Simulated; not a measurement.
# ESR parameters of TiBrO

Wanted: g and the hyperfine couplings of TiBrO.

Calculated with an electronic-structure code; DFT, PBE+U, plane-wave PAW, PAW set soft_2, collinear spin, scalar-relativistic.

## Step 1: Starting point

Symmetry: Pmmn, No. 59, orthorhombic system. Conventional cell: a = 3.487 Å, b = 3.787 Å, c = 8.529 Å, α = 90.00°, β = 90.00°, γ = 90.00°. Nearest to Br lie 2 Ti at 2.54 Å. Nearest to Ti lie 4 O at 1.95 to 2.24 Å and 2 Br at 2.54 Å. O has 4 Ti at 1.95 to 2.24 Å nearest. Farther neighbours and most contacts between anions are not listed.

The structure is an entry of the Crystallography Open Database.

The 2 Ti moments of the cell that is run start parallel. In a paramagnet exchange averages the ions' tensors into one line, which the cell's tensor stands for; it tells nothing where the spins pair up instead.

## Step 2: The main run

One collinear run gives the spin density, also at the nuclei; a second pass then couples the two spin channels by spin-orbit coupling for several directions of the moment, which gives orbital moments and direction energies. U = 3 eV on Ti is meant to offset the tendency of semilocal functionals to spread the spin.

Input file input.yaml:

```yaml
crystal:
  lattice:
    - [3.487, 0.0, 0.0]
    - [0.0, 3.787, 0.0]
    - [0.0, 0.0, 8.529]
  atoms:
    - { symbol: Br, position: [0.0, 0.0, 0.672] }
    - { symbol: Br, position: [0.5, 0.5, 0.328] }
    - { symbol: Ti, position: [0.5, 0.0, 0.8892], spin: 1.0 }
    - { symbol: Ti, position: [0.0, 0.5, 0.1108], spin: 1.0 }
    - { symbol: O, position: [0.0, 0.0, 0.055] }
    - { symbol: O, position: [0.5, 0.5, 0.945] }
magnetization:
  spin_polarized: true
kpoints:
  mp_grid: { grid: [5, 5, 2] }
scf:
  lower_state_search: "off"
  occupations: { method: fermi_dirac, width: 0.01 }
hamiltonian:
  xc: pbe
  hubbard: [{ species: Ti, l: d, u_eff: 3 }]
output:
  efg:
    contact_densities: true
    quadrupole_moments_barn: { Br: 0.2579, Ti: 0.302, O: -0.02558 }
  forces: true
  eigenstates:
    nscf_kmesh: { grid: [5, 5, 2] }
    top_band: c59
    magnetocrystalline_anisotropy:
      directions:
# [... lines on directions and stored grids left out ...]
```

Run with:

```bash
$ dft run input.yaml --threads 2 --pin off --max-ram 5120MiB --backend cpu --events-out ev --progress --plain --runs-dir out
```

Numbers of over 12 decimals in the logs are rounded to 6 here.

Output:

```text
[...]
Engine: dft, aarch64-unknown-linux-gnu
Pseudopotentials: kind: paw
Pseudopotential: Br, paw, valence charge 7, recommended cutoff 420 eV (normal), Br.paw
Pseudopotential: Ti, paw, valence charge 12, recommended cutoff 420 eV (normal), Ti.paw
Pseudopotential: O, paw, valence charge 6, recommended cutoff 420 eV (normal), O.paw
Functional definition: PBE
  parameter kappa = 0.804
  parameter beta = 0.066725
  exchange = pbe_x(kappa = kappa, mu = beta*pi^2/3)
  correlation = pbe_c(beta = beta)
Crystal: 6 atoms, lattice volume = 112.628 Å³
Basis set: ecut = 420 eV, 2215 PW (Γ), exchange–correlation on 48×54×120 points (8 copies of the dense FFT grid, shifted against one another)
Bands: 32, of which v1, the nominal top of the filled ones, is band 25 counted from 1 (24 counted from 0)
Symmetry: 8 space group operations
Space group: Pmmn (ITA 59), of the structure as read, at distance tolerance 4.8e-5 Å
Magnetic group: BNS 59.405 (UNI 503), of the structure as read, at distance tolerance 4.8e-5 Å
k-points: 18 of 50
Non-local potential: Br, projectors of the file, l = 0: 2, l = 1: 2, l = 2: 2
Non-local potential: Ti, projectors of the file, l = 0: 3, l = 1: 2, l = 2: 3, l = 3: 1
Non-local potential: O, projectors of the file, l = 0: 2, l = 1: 2, l = 2: 1
PAW form: soft (Blöchl's): semilocal exchange-correlation on the pseudo side does not see the compensation charge
PAW one-centre angular grid: Br, 110 points (default); XC on 64 Gauss nodes
PAW one-centre angular grid: Ti, 590 points (default); XC on 64 Gauss nodes
PAW one-centre angular grid: O, 110 points (default); XC on 64 Gauss nodes
Initial density: superposition of atomic densities (chi_scale 0.1, normalization cell, long waves kept (reshape's long-wave potential 0.10 eV rms))
Starting moments: Σ|m| = 2 μB on 2 of 6 sites
Initial wavefunctions: pseudopotential atomic-orbital guess
Functional: x = pbe(κ = 0.804, μ = 0.219515), c = pbe(β = 0.066725)
SCF iter   1: F=—  HF=-11703.028856 eV  |F-HF|=—  |Δ(HF+E_count)|=         —  Δρ=2.45e-2 (↑2.45e-2 ↓2.16e-2)  dr2=3.63e0  dr2_m=1.29e-1  M=2.000 μB ∫|m|=2.462 μB  β_m=1.00  ethr=3.10e-3  ⟨swp⟩=6.7  Hψ=5179  notcnv=0
preconditioner: auto → Kerker (q_TF=auto, 2.383 Å⁻¹)  [metal: Δε(μ)=0.013 eV  Ē_g=8.678 eV  σ=0.010 eV  W_gap=0.32  n_scr=26 (ndim 8)  ℏωp=20.4 eV  f_vac=0.030  D(μ)=7.64/eV (n_scr^D=78)]
spin=Collinear: Kerker preconditioning applied to the charge; magnetization (m = ρ↑ − ρ↓) channel mixes plain (no charge-response kernel on spin).
SCF iter   2: F=—  HF=-11703.282024 eV  |F-HF|=—  |Δ(HF+E_count)|=   2.53e-1  Δρ=2.46e-2 (↑2.46e-2 ↓1.36e-2)  dr2=2.04e0  dr2_m=7.97e-2  M=2.000 μB ∫|m|=2.531 μB  β_m=1.00  ethr=3.10e-3  ⟨swp⟩=2.0  Hψ=1630  notcnv=0  defer=55
SCF iter   3: F=—  HF=-11703.545364 eV  |F-HF|=—  |Δ(HF+E_count)|=   2.63e-1  Δρ=1.02e-2 (↑1.02e-2 ↓5.16e-3)  dr2=3.19e-1  dr2_m=1.39e-2  M=2.000 μB ∫|m|=2.383 μB  β_m=0.30  ethr=3.10e-3  ⟨swp⟩=3.2  Hψ=2024  notcnv=0  defer=55
SCF iter   4: F=—  HF=-11703.878962 eV  |F-HF|=—  |Δ(HF+E_count)|=   3.34e-1  Δρ=9.01e-3 (↑9.01e-3 ↓3.53e-3)  dr2=1.65e-1  dr2_m=2.07e-2  M=2.000 μB ∫|m|=2.356 μB  β_m=1.00  ethr=6.38e-4  ⟨swp⟩=2.1  Hψ=1635  notcnv=0  defer=77
SCF iter   5: F=—  HF=-11704.111414 eV  |F-HF|=—  |Δ(HF+E_count)|=   2.32e-1  Δρ=2.78e-3 (↑2.57e-3 ↓2.78e-3)  dr2=3.74e-2  dr2_m=7.90e-4  M=2.000 μB ∫|m|=2.296 μB  β_m=0.30  ethr=3.31e-4  ⟨swp⟩=2.6  Hψ=2017  notcnv=0  defer=77
SCF iter   6: F=—  HF=-11704.248754 eV  |F-HF|=—  |Δ(HF+E_count)|=   1.37e-1  Δρ=2.22e-3 (↑2.22e-3 ↓2.18e-3)  dr2=1.63e-2  dr2_m=9.83e-4  M=2.000 μB ∫|m|=2.262 μB  β_m=0.30  ethr=7.49e-5  ⟨swp⟩=2.2  Hψ=1894  notcnv=0  defer=80
Mixer restart at iter 6: flushing history
spin-set hold released at iteration 6 (site moments contracting): the magnetisation degrees of freedom join the quasi-Newton model from the next iteration; the mixer history was flushed
SCF iter   7: F=—  HF=-11704.319698 eV  |F-HF|=—  |Δ(HF+E_count)|=   7.09e-2  Δρ=1.71e-3 (↑1.71e-3 ↓1.68e-3)  dr2=1.10e-2  dr2_m=9.75e-4  M=2.000 μB ∫|m|=2.239 μB  β_m=0.65  ethr=3.26e-5  ⟨swp⟩=2.2  Hψ=1460  notcnv=0  defer=81
SCF iter   8: F=—  HF=-11704.397380 eV  |F-HF|=—  |Δ(HF+E_count)|=   7.77e-2  Δρ=9.14e-4 (↑9.14e-4 ↓4.58e-4)  dr2=3.77e-3  dr2_m=3.50e-4  M=2.000 μB ∫|m|=2.166 μB  β_m=0.81  ethr=2.19e-5  ⟨swp⟩=3.2  Hψ=2199  notcnv=0  defer=85
SCF iter   9: F=—  HF=-11704.398136 eV  |F-HF|=—  |Δ(HF+E_count)|=   7.55e-4  Δρ=5.76e-4 (↑2.99e-4 ↓5.76e-4)  dr2=2.35e-3  dr2_m=5.35e-5  M=2.000 μB ∫|m|=2.153 μB  β_m=0.91  ethr=7.54e-6  ⟨swp⟩=2.1  Hψ=1727  notcnv=0  defer=88
SCF iter  10: F=—  HF=-11704.398279 eV  |F-HF|=—  |Δ(HF+E_count)|=   1.44e-4  Δρ=1.91e-4 (↑1.66e-4 ↓1.91e-4)  dr2=7.28e-4  dr2_m=1.06e-6  M=2.000 μB ∫|m|=2.143 μB  β_m=0.95  ethr=4.70e-6  ⟨swp⟩=2.1  Hψ=1658  notcnv=0  defer=88
SCF iter  11: F=—  HF=-11704.398204 eV  |F-HF|=—  |Δ(HF+E_count)|=   7.50e-5  Δρ=1.26e-4 (↑1.26e-4 ↓6.90e-5)  dr2=9.52e-5  dr2_m=7.85e-6  M=2.000 μB ∫|m|=2.142 μB  β_m=0.98  ethr=1.46e-6  ⟨swp⟩=2.0  Hψ=1676  notcnv=0  defer=88
SCF iter  12: F=—  HF=-11704.398196 eV  |F-HF|=—  |Δ(HF+E_count)|=   8.54e-6  Δρ=2.84e-5 (↑2.84e-5 ↓1.21e-5)  dr2=1.85e-6  dr2_m=1.66e-7  M=2.000 μB ∫|m|=2.144 μB  β_m=0.99  ethr=1.90e-7  ⟨swp⟩=2.0  Hψ=1547  notcnv=0  defer=88
SCF iter  13: F=—  HF=-11704.398196 eV  |F-HF|=—  |Δ(HF+E_count)|=   3.34e-7  Δρ=1.04e-5 (↑1.04e-5 ↓8.84e-6)  dr2=5.36e-7  dr2_m=1.21e-8  M=2.000 μB ∫|m|=2.144 μB  β_m=0.98  ethr=3.69e-9  ⟨swp⟩=2.2  Hψ=1971  notcnv=0  defer=86
iter 14 met the thresholds in force, and the SCF goes on: an eigenvalue changes by 0.31 meV, over its tolerance of 0.07 meV (output.eigenvalues, Limitations)
SCF iter  14: F=-11704.398196 eV  HF=-11704.398196 eV  |F-HF|=2.49e-8  |Δ(HF+E_count)|=   4.46e-8  Δρ=3.46e-6 (↑3.46e-6 ↓3.39e-6)  dr2=5.43e-8  dr2_m=2.86e-9  M=2.000 μB ∫|m|=2.144 μB  β_m=0.99  ethr=2.00e-10  ⟨swp⟩=14.4  Hψ=8944  notcnv=0
SCF iter  15: F=-11704.398196 eV  HF=-11704.398196 eV  |F-HF|=4.04e-9  |Δ(HF+E_count)|=   3.83e-8  Δρ=1.09e-6 (↑1.09e-6 ↓8.45e-7)  dr2=5.13e-9  dr2_m=1.77e-10  M=2.000 μB ∫|m|=2.144 μB  ethr=1.09e-10  ⟨swp⟩=6.8  Hψ=7202  notcnv=0
SCF 1 converged in 15 iterations: F = -11704.398196 eV  dr2 = 5.13e-9
  greatest PAW one-centre occupation: 0.999 electrons in one spin orbital (limit 2), on the Ti atom at site 3 (counted from 0), in its partial waves of l = 0
NSCF: frozen V_eff on 18 k-points
Magnetocrystalline anisotropy: 0 of 18 k-points coupled
Magnetocrystalline anisotropy: 18 of 18 k-points coupled
SCF converged after 15 iterations
an eigenvalue changed by more than its tolerance at an iteration that met the thresholds in force, so the SCF went on 1 time: the last check found none over its tolerance
Magnetization: 2.0000 μB (26.0000 up, 24.0000 down)
Absolute magnetization: 2.1277 μB (∫|ρ↑−ρ↓|, with the PAW one-centre terms)
Spin contamination: 0.0069 ħ² per cell (⟨S²⟩ above its minimum at these occupations)
Per-site moments (μB) at R_I (Å): [(-0.00519289, 1.049368), (-0.00519289, 1.049368), (0.686681, 0.805362), (0.686681, 0.805362), (-0.015330, 0.805362), (-0.015330, 0.805362)]
Free energy (F): -11704.398196 eV
Harris-Foulkes:  -11704.398196 eV  (|F-HF|=4.04e-9)
Internal energy: -11704.398196 eV  (E = F + TS)
E sigma→0 (E₀):  -11704.398196 eV
Fermi energy:    7.332195 eV
[...]
--- Forces (eV/Å), atoms counted from 1 ---
  atom   1  Br     0.00000000     0.00000000    -0.32580597
  atom   2  Br     0.00000000     0.00000000     0.32580597
  atom   3  Ti     0.00000000     0.00000000     0.04245395
  atom   4  Ti     0.00000000     0.00000000    -0.04245395
  atom   5  O      0.00000000     0.00000000    -0.36291569
  atom   6  O      0.00000000     0.00000000     0.36291569
  max |Σ_I F_I| component: 1.51e-28 eV/Å
--- PAW observables at the nuclei: V_zz in 10²¹ V/m², potentials from the cell's mean, atoms counted from 1 ---
  atom   1  Br V_zz =   -11.603376   η = 0.2457   by run symmetry: allowed   C_q = -72.3586 MHz
            electrostatic potential = -4908.420655 V   contact ρ = 293241.252767 e/Å³   contact ρ_s (e/Å³): all electrons +0.097766, valence +0.109334
  atom   2  Br V_zz =   -11.603376   η = 0.2457   by run symmetry: allowed   C_q = -72.3586 MHz
            electrostatic potential = -4908.420655 V   contact ρ = 293241.252767 e/Å³   contact ρ_s (e/Å³): all electrons +0.097766, valence +0.109334
  atom   3  Ti V_zz =    -0.795668   η = 0.1726   by run symmetry: allowed   C_q = -5.8102 MHz
            electrostatic potential = -2524.768736 V   contact ρ = 56784.191671 e/Å³   contact ρ_s (e/Å³): all electrons -0.680423, valence +1.106645
  atom   4  Ti V_zz =    -0.795668   η = 0.1726   by run symmetry: allowed   C_q = -5.8102 MHz
            electrostatic potential = -2524.768736 V   contact ρ = 56784.191671 e/Å³   contact ρ_s (e/Å³): all electrons -0.680423, valence +1.106645
  atom   5  O  V_zz =    -1.546889   η = 0.4172   by run symmetry: allowed   C_q = +0.9568 MHz
            electrostatic potential = -621.882679 V   contact ρ = 2156.628520 e/Å³   contact ρ_s (e/Å³): all electrons -0.075436, valence -0.097869
  atom   6  O  V_zz =    -1.546889   η = 0.4172   by run symmetry: allowed   C_q = +0.9568 MHz
            electrostatic potential = -621.882679 V   contact ρ = 2156.628520 e/Å³   contact ρ_s (e/Å³): all electrons -0.075436, valence -0.097869
--- Band table (eV; the first three rows and the last of 36) ---
[...]
Occupation matrices written to <dir>
```

It took 59 s on 2 threads of Arm Neoverse V2, shared host; peak memory 0.58 GiB; 1.9 min of CPU time.

The cell carries 2.00 μB, S = 1/2 on each ion. Ti (atom 4) has 4 O + 2 Br at 1.95 to 2.54 Å round it and 0.69 μB in its sphere.

Energies and orbital moments by direction:

```
direction  energy (meV)  orbital moment (μB)  on atom 3 (μB)
  [1 0 0]        0.0000              -0.0588         -0.0280
  [0 1 0]       -0.1337              -0.0210         -0.0108
  [0 0 1]        0.2196              -0.0742         -0.0353
  [1 1 0]       -0.0670              -0.0399         -0.0194
  [1 0 1]        0.1085              -0.0665         -0.0316
  [0 1 1]        0.0406              -0.0476         -0.0230
  [1 1 1]        0.0269              -0.0513         -0.0247
```

With g(n) = 2.0023 + L(n)/S, L and S summed over the cell's ions (S = 1), fitted to a symmetric tensor and averaged over the point group, the principal values are:

```
     g  axis x  axis y  axis z
1.9281    0.00    0.00    1.00
1.9435    1.00    0.00    0.00
1.9813    0.00    1.00    0.00
```

For S = 1/2 there is no zero-field splitting, so the direction energies aren't used.

The pass rescales the exchange-correlation response across the spin axis so that a rigid rotation costs nothing. Here the factor is 1.25, far enough from one to make the direction energies doubtful; g depends on them less.

Contact couplings, A_iso = (4μ₀/3h) μB g_N μN ρ_s(0)/2S, with the ion's S:

```
atom  nucleus  atoms with this value  A_iso (MHz)
   3     ⁴⁷Ti                      2         25.4
   1     ⁸¹Br                      2         17.5
   5      ¹⁷O                      2          6.8
```

The ion's own value rests on core polarisation and comes out too small in this program at this level.

## Step 3: Cost against result

No level is known beforehand to be right for these quantities, so the functional, numerical settings and the datasets are varied. All functionals run on PAW datasets made for PBE. Left out: LDA, where the moment isn't a whole number. Also left out: PBE, where the gap closes (under 0.06 eV), so that a single-ion reading fails.

Times are on 2 threads of Arm Neoverse V2, shared host.

```
                         run   mesh  time  moment (μB)      g₁      g₂      g₃  A_iso ⁴⁷Ti (MHz)  A_iso ⁸¹Br (MHz)
               PBE+U Ti 3 eV  5×5×2  59 s         1.00  1.9281  1.9435  1.9813              25.4              17.5
PBE+U Ti 3 eV, cutoff 350 eV  5×5×2  55 s         1.00  1.9283  1.9437  1.9816              25.2              17.6
            PBEsol+U Ti 3 eV  5×5×2  60 s         1.00  1.9025  1.9304  1.9791              24.2              10.7
 PBE+U Ti 3 eV, JTH datasets  5×5×2  90 s         1.00  1.9309  1.9464  1.9814              26.3              18.2
```

## Step 4: What goes wrong with a bad setting

One setting is now spoilt on purpose, to see whether the program objects and how far the results move.

input.yaml, as its differences from that of step 2:

```diff
@@ -29,3 +29,3 @@
     nscf_kmesh: { grid: [5, 5, 2] }
-    top_band: c59
+    top_band: c11
     magnetocrystalline_anisotropy:
```

Output:

```text
[...]
[... 10 set-up lines as in the run before ...]
Crystal: 6 atoms, lattice volume = 112.628 Å³
Basis set: ecut = 420 eV, 2215 PW (Γ), exchange–correlation on 48×54×120 points (8 copies of the dense FFT grid, shifted against one another)
Bands: 32, of which v1, the nominal top of the filled ones, is band 25 counted from 1 (24 counted from 0)
[... 2 set-up lines as in the run before ...]
[...]
atom   2  Br V_zz =   -11.603376   η = 0.2457   by run symmetry: allowed   C_q = -72.3586 MHz
            electrostatic potential = -4908.420656 V   contact ρ = 293241.252768 e/Å³   contact ρ_s (e/Å³): all electrons +0.097766, valence +0.109334
  atom   3  Ti V_zz =    -0.795668   η = 0.1726   by run symmetry: allowed   C_q = -5.8102 MHz
            electrostatic potential = -2524.768735 V   contact ρ = 56784.191668 e/Å³   contact ρ_s (e/Å³): all electrons -0.680424, valence +1.106644
  atom   4  Ti V_zz =    -0.795668   η = 0.1726   by run symmetry: allowed   C_q = -5.8102 MHz
            electrostatic potential = -2524.768735 V   contact ρ = 56784.191668 e/Å³   contact ρ_s (e/Å³): all electrons -0.680424, valence +1.106644
[...]
--- Band table (eV; the first three rows and the last of 36) ---
[...]
Occupation matrices written to <dir>
Error: eigenstates: no magnetocrystalline anisotropy is made: the bands end 4.9 eV over the Fermi level, and the spin–orbit coupling is known for bands that end 20 eV over it or higher: raise output.eigenstates.top_band. The table stands
[key lines of the parts left out:]
SCF converged after 15 iterations
Magnetization: 2.0000 μB (26.0000 up, 24.0000 down)
Free energy (F): -11704.398196 eV
Fermi energy:    7.332195 eV
```

Elapsed: 10 s, on 2 threads; peak memory 0.53 GiB.

The run ended with the error above. The fault: the empty bands end far under 20 eV over the Fermi level. The fix: ask for empty bands up to 20 eV above the Fermi level.

## Step 5: Results

```yaml
spin: S = 1/2 on Ti (as for Ti³⁺ d¹), 4 O + 2 Br at 1.95 to 2.54 Å
g: 1.9281, 1.9435, 1.9813
a_iso_on_ti_atom_3: 25.4 MHz (⁴⁷Ti)
a_iso_on_br_atom_1: 17.5 MHz (⁸¹Br)
a_iso_on_o_atom_5: 6.8 MHz (¹⁷O)
```

**Reading.** As a paramagnet of local spins, TiBrO has S = 1/2 on each ion and g = 1.9281, 1.9435, 1.9813 (PBE+U Ti 3 eV); the run puts the contact coupling on Ti at 25 MHz. The shift is negative: in a shell less than half full the orbital moment opposes the spin. The run with cutoff 350 eV moves g by 0.0002. Over the levels the principal g values move by up to 0.0256. Other datasets (JTH, at their own cutoff of 1380 eV) move it by 0.0030. Orbital moments are counted in the atomic spheres alone. The contact coupling of a d ion comes from core polarisation, which the runs underestimate, at times by more than half, by the functional and perhaps by the program's treatment of the core; the orbital part of the hyperfine coupling isn't included. The parallel pattern is a device, not a claim about the crystal's order. In it the couplings also hold the fields sent by neighbouring ions, which cancel in part in other patterns, so they aren't those of a dilute ion.

[Logs are printed without paths, hosts, clocks, repeated set-up lines and the standing remarks that a program may print on its own settings, such as how far it seeks lower states.]

[Hosts, paths, dates, database ids (printed as entryN), source tags and the programs' standing remarks are cut or masked in the printed files.]

[A later check with an all-electron program, on Mn²⁺ in one crystal, gave about the same coupling, so for Mn the shortfall against experiment is probably not the program's treatment of the core; other ions were not checked so.]
